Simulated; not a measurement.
# Al_Ga (+1) in a 54-atom cell of GaN (F-43m), part 2 of 2

Wanted: the geometry of Al_Ga at charge +1 in GaN (F-43m), and the states that it brings. We take a cell of 54 host atoms with 1 Ga taken out and 1 Al put in.

Plane-wave PAW DFT, r2SCAN; relaxation and single points of a defect supercell at fixed charge in a uniform background.

So far: The starting structure; Relaxing the atoms, r2SCAN.

**3. Single point on the relaxed structure**

Level of this step: plane-wave PAW DFT, r2SCAN; single point of a charged defect supercell on the structure relaxed with r2SCAN; PAW set soft_1.

This run also reports how far each state near the gap is spread, and the spin density at the nuclei.

File qp1_M1.point/input.yaml:

```yaml
crystal:
  checkpoint: "../qp1_M1.relax.run"
  host: checkpoint
total_charge: 1
basis:
  ecutwfc: 500
  xc_grid: 2
hamiltonian:
  xc: r2scan
  pseudopotentials: { kind: paw, paw: { folder: soft_1 } }
kpoints:
  mp_grid: { grid: [2, 2, 2], shift: [0.5, 0.5, 0.5] }
magnetization:
  spin_polarized: true
  initial_magnetization: 1
  spin_locking: { lock_magnetization: hard }
scf:
  occupations: { method: fixed }
  max_iter: 80
output:
  forces: true
  eigenvalues: true
  charged_corrections:
    epsilon: 6.0
    static_epsilon: 10.56
    defect_position: [0.333333, 0.666667, 0.666667]
  eigenstates: { localisation: true }
  populations: true
  efg: {}
checkpoint:
  read: "../qp1_M1.relax.run"
  write: "../qp1_M1.point.run"
  compress: false
  write_wavefunctions: false
  write_every: 100000
```

The run is started by

```sh
$ dft run input.yaml --threads 4 --pin off --max-ram 7536MiB --backend cpu --events-out ev --progress --plain --runs-dir out
```

Numbers of over 12 decimals in the logs are rounded to 6 here.

Log:

```text
[...]
crystal.checkpoint: the structure is that of <dir>, a `relax` run, at its step 6: its result, under r2scan at a charge of 1 e; 54 atoms read, 0 with a starting moment; crystal.structure_sha256 for this input is
[...]
Crystal: 54 atoms, lattice volume = 614.353 Å³
Basis set: ecut = 500 eV, 15593 PW (Γ), exchange–correlation on 144×144×144 points (8 copies of the dense FFT grid, shifted against one another)
Bands: 292, of which v1, the nominal top of the filled ones, is band 238 counted from 1 (237 counted from 0)
Symmetry: 1 space group operations
[...]
k-points: 4 of 8 (time reversal used)
[...]
Stability of the state it starts from, as read at its close in the collinear treatment: not read, because the mixer in use, unlike msr1, does not test its closes by its own steps (another_mixer); its run was given moments
Starting moments: Σ|m| = 1 μB on 54 of 54 sites; this step starts from the density that it was given
[...]
SCF iter   1: F=—  HF=-109523.318703 eV  |F-HF|=—  |Δ(HF+E_count)|=         —  Δρ=5.88e-7 (↑5.87e-7 ↓5.88e-7)  dr2=3.76e-9  dr2_τ=4.28e-11  dr2_m=1.15e-11  M=1.000 μB ∫|m|=1.247 μB  β_m=1.20  ethr=3.02e-12  ⟨swp⟩=3.0  Hψ=5750  notcnv=0
[...]
SCF iter   2: F=-109523.318703 eV  HF=-109523.318703 eV  |F-HF|=2.76e-9  |Δ(HF+E_count)|=   2.02e-9  Δρ=4.46e-7 (↑4.46e-7 ↓4.46e-7)  dr2=2.22e-9  dr2_τ=2.36e-11  dr2_m=5.00e-13  M=1.000 μB ∫|m|=1.247 μB  ethr=1.00e-12  ⟨swp⟩=2.0  Hψ=3027  notcnv=0
SCF 1 converged in 2 iterations: F = -109523.318703 eV  dr2 = 2.22e-9
[...]
this state was not tested for a lower state beside it, because the mixer in use, unlike msr1, does not test its closes by its own steps (another_mixer; see scf.mixing.algorithm and scf.lower_state_search)
SCF converged after 2 iterations
Magnetization: 1.0000 μB (238.0000 up, 237.0000 down)
Absolute magnetization: 1.2481 μB (∫|ρ↑−ρ↓|, with the PAW one-centre terms)
[...]
Per-site moments (μB) at R_I (Å): [(0.00135527, 0.801629), (0.036764, 0.801629), (0.00133039, 0.801424), [... 51 left out ...]
Free energy (F): -109523.318703 eV
[...]
Internal energy: -109523.318703 eV  (E = F + TS)
E sigma→0 (E₀):  -109523.318703 eV
Fermi energy:    9.238951 (↑ 9.161088, ↓ 9.238951) eV
[...]
--- Forces (eV/Å), atoms counted from 1 ---
  atom   1  Ga    -0.00042934     0.00123129    -0.00068878
  atom   2  N     -0.00203816    -0.00027611     0.00057680
  [... 2 atoms left out ...]
  atom   5  Ga     0.00162017     0.00770914     0.00108270
  [... 7 atoms left out ...]
  atom  13  Ga     0.00378104    -0.00168378     0.00261941
  [... 3 atoms left out ...]
  atom  17  Ga    -0.00535763     0.00092062     0.00231184
  atom  18  N      0.00480581    -0.00343701    -0.00369339
  [... 2 atoms left out ...]
  atom  21  Ga    -0.00676791     0.00457829    -0.00344555
  [... 8 atoms left out ...]
  atom  30  N      0.00555752     0.00185469     0.00156433
  [... 2 atoms left out ...]
  atom  33  Ga     0.00090999     0.00123027     0.00115564
  atom  34  N      0.00233884     0.00140927     0.00112090
  atom  35  Al    -0.00848692     0.00506402     0.00634561
  atom  36  N      0.00152478     0.00052171    -0.00045443
  [... 18 atoms left out ...]
  max |Σ_I F_I| component: 1.94e-3 eV/Å
--- PAW observables at the nuclei: V_zz in 10²¹ V/m², potentials from the cell's mean, atoms counted from 1 ---
  [... 8 lines on atoms farther from the defect left out ...]
  atom   5  Ga V_zz =    +0.491247   η = 0.8230   by run symmetry: allowed
            electrostatic potential = -4135.078312 V   contact ρ = 191344.994101 e/Å³   contact ρ_s (e/Å³): all electrons -0.255736, valence -0.252424
  [... 14 lines on atoms farther from the defect left out ...]
  atom  13  Ga V_zz =    -0.473818   η = 0.9065   by run symmetry: allowed
[...]
atom  17  Ga V_zz =    +0.468897   η = 0.8273   by run symmetry: allowed
[...]
atom  18  N  V_zz =    -1.648893   η = 0.1692   by run symmetry: allowed
[...]
atom  21  Ga V_zz =    +0.543599   η = 0.6445   by run symmetry: allowed
[...]
atom  30  N  V_zz =    -1.800445   η = 0.2763   by run symmetry: allowed
[...]
atom  33  Ga V_zz =    -0.477929   η = 0.8593   by run symmetry: allowed
[...]
atom  34  N  V_zz =    -1.743242   η = 0.2418   by run symmetry: allowed
[...]
atom  35  Al V_zz =    -0.056161   η = 0.2233   by run symmetry: allowed
[...]
atom  36  N  V_zz =    -1.981272   η = 0.1292   by run symmetry: allowed
[...]
--- Charged-cell corrections in eV (Makov–Payne, q = +1.000 e, ε = 6.000 of the electrons, 10.560 with the ions) ---
[...]
E_corr1          = +0.407697  (monopole, q²α_M/2εL)
  F Makov-Payne    = n/a  (the rows are of the electrons' constant alone; dft place-levels tells what screens the charge)
[...]
--- Band table (eV; the first three rows and the last of 8) ---
[...]
[... further k-points left out ...]
--- Löwdin populations: 54 sites ---
  site symbol       q [e]    m [muB]
     0     Ga     12.1502    -0.0070
     1      N      5.7832     0.0485
  [... 2 atoms left out ...]
     4     Ga     12.1526    -0.0059
  [... 7 atoms left out ...]
    12     Ga     12.1526    -0.0059
  [... 3 atoms left out ...]
    16     Ga     12.1525    -0.0058
    17      N      5.8462     0.0294
  [... 2 atoms left out ...]
    20     Ga     12.1526    -0.0061
  [... 8 atoms left out ...]
    29      N      5.8457     0.0312
  [... 2 atoms left out ...]
    32     Ga     12.1525    -0.0059
    33      N      5.8458     0.0306
    34     Al      1.8544    -0.0043
    35      N      5.8456     0.0330
  [... 18 atoms left out ...]
  spilling = 0.001700 (of n_electrons = 475.000000)
```

Elapsed: 2.1 min, on 4 threads of Arm Neoverse V1, shared host; peak memory 4.7 GiB; 8.1 min of CPU time.

States next to the filling edge at the first k-point, on the run's own zero (eigenstates.tsv). The participation number counts the atoms that a state is spread over, of 54; bands count from 0.

```tsv
spin	band	energy (eV)	occupation	participation	largest share on	share
down	231	8.542	1.00	32.5	N10	0.07
down	232	8.550	1.00	31.5	N10	0.07
down	233	8.580	1.00	32.5	N48	0.05
down	234	8.787	1.00	36.2	N50	0.04
down	235	8.806	1.00	36.2	N20	0.04
down	236	9.239	1.00	35.1	N2	0.04
down	237	9.258	0.00	35.0	N44	0.04
down	238	12.188	0.00	53.3	N2	0.02
down	239	13.951	0.00	53.2	N54	0.02
down	240	13.968	0.00	50.7	Ga49	0.03
down	241	13.969	0.00	50.7	Ga19	0.03
up	232	8.466	1.00	38.0	N38	0.04
up	233	8.492	1.00	32.5	N6	0.05
up	234	8.699	1.00	36.3	N20	0.04
up	235	8.713	1.00	36.3	N50	0.04
up	236	9.144	1.00	35.2	N44	0.04
up	237	9.161	1.00	35.2	N2	0.04
up	238	12.161	0.00	53.3	N2	0.02
up	239	13.935	0.00	53.2	N24	0.02
up	240	13.964	0.00	50.8	Ga19	0.03
up	241	13.965	0.00	50.7	Ga49	0.03
up	242	13.991	0.00	51.1	Ga37	0.03
```

Valence electrons by atom (Löwdin), nearest atoms first, with the excess over far atoms of the same element, which can also hold differences between inequivalent host sites (the log counts sites from 0):

```tsv
atom	distance from the centre (Å)	electrons	excess
Al35	0.00	1.854	-
N18	1.90	5.846	0.063
N36	1.90	5.846	0.062
N34	1.90	5.846	0.062
N30	1.90	5.846	0.062
Ga5	3.17	12.153	0.002
Ga17	3.17	12.153	0.002
Ga13	3.17	12.153	0.002
```

The atoms' spheres hold 0.91 of the 1 μB, none over 0.04 μB.

Contact couplings A = (2/3) μ0 ge μB gN μN ρs / (2S h), for each element's most abundant magnetic isotope:

```tsv
atom	isotope	distance from the centre (Å)	contact spin density (e/Å³)	A (MHz)
Ga1	69Ga	4.50	-0.307	-49.0
Ga45	69Ga	4.50	-0.307	-49.0
Ga39	69Ga	4.50	-0.307	-48.9
Ga7	69Ga	4.50	-0.306	-48.8
Ga43	69Ga	4.50	-0.306	-48.8
Ga3	69Ga	4.49	-0.306	-48.8
Ga9	69Ga	5.51	-0.298	-47.5
Ga37	69Ga	5.50	-0.292	-46.5
Ga27	69Ga	5.51	-0.286	-45.6
Ga11	69Ga	5.51	-0.283	-45.2
```

From the caveats of place-levels on the r2SCAN run of this state at a 2×2×2 shifted mesh, each cut to its opening words:

- charge +1 (1 μB): it parts from the run at its places by a charge that spreads by about 3.1 Å along one vector (1.3 Å or more is wide), by its potential at epsilon 6, taken for [...]
- charge +1 (1 μB): a band-filling correction moves a carrier to the host's band edge, which changes its energy by -0.308 eV
- charge +1 (1 μB): filled levels lie above empty ones at the fixed electron count
- charge +1 (1 μB): flagged: stability check not made

**4. Results**

| Property | Result |
| --- | --- |
| charge | +1 |
| total moment | 1.00 μB, locked in the input |
| energy gained in the first finished relaxation of this state as set up | 1.27 eV, from the randomly displaced start |
| largest displacement from the ideal sites | 0.05 Å |
| neighbours of Al35 | N 1.90, N 1.90, N 1.90, N 1.90, Ga 3.17, Ga 3.17, Ga 3.17, Ga 3.17, Ga 3.17, Ga 3.17, Ga 3.17, Ga 3.17, Ga 3.17, Ga 3.17 Å |
| move of Al35 off its site | 0.00 Å |
| states at the filling edge | highest filled above lowest empty |

What this shows: At charge +1 the cell relaxes by 1.27 eV from its start (a figure that depends in part on that start) in its first finished relaxation; after the last one (r2SCAN) atoms stand up to 0.05 Å from the ideal sites. place-levels (r2SCAN) holds charge +1 at 1 μB, and puts (+1/0) at -0.01 eV (with band filling) above the valence top, with a gap of 2.17 eV. The energy fell by 1.267 eV from the randomly displaced start; against the sites as typed, N36 ends farthest off, by 0.05 Å, once the mean shift is taken out. Against a neutral run at the same places, place-levels reads the difference in charge as wide (3.07 Å where it is widest against the cell, wide from 1.35 Å); the carrier so read can be that of either run. Under r2SCAN at a 2×2×2 shifted mesh, the highest filled level lies above the lowest empty one, over k-points or spin channels, which fixed occupations don't describe. Under r2SCAN at a 2×2×2 shifted mesh, the place-levels run that reads this state adds a band-filling term of -0.31 eV, which it does where it finds carriers beyond a band edge of the host. Under r2SCAN the spin or a carrier reads as spread out; as far as it is, those hyperfine couplings shrink as the cell grows and aren't those of a centre alone. What this leaves open: r2SCAN makes the gap too small and tends to spread out bound carriers.

[Logs are printed without paths, hosts, clocks, repeated set-up lines and the standing remarks that a program may print on its own settings, such as how far it seeks lower states.]

[Hosts, paths, dates, database ids (printed as entryN), source tags and the programs' standing remarks are cut or masked in the printed files.]

[A defect's name tells the site on which it was built; relaxed atoms can leave that site.]

[For some hosts the program warned that the k-mesh of the response run may be too coarse for force constants and the static dielectric constant; such warnings are not shown here.]
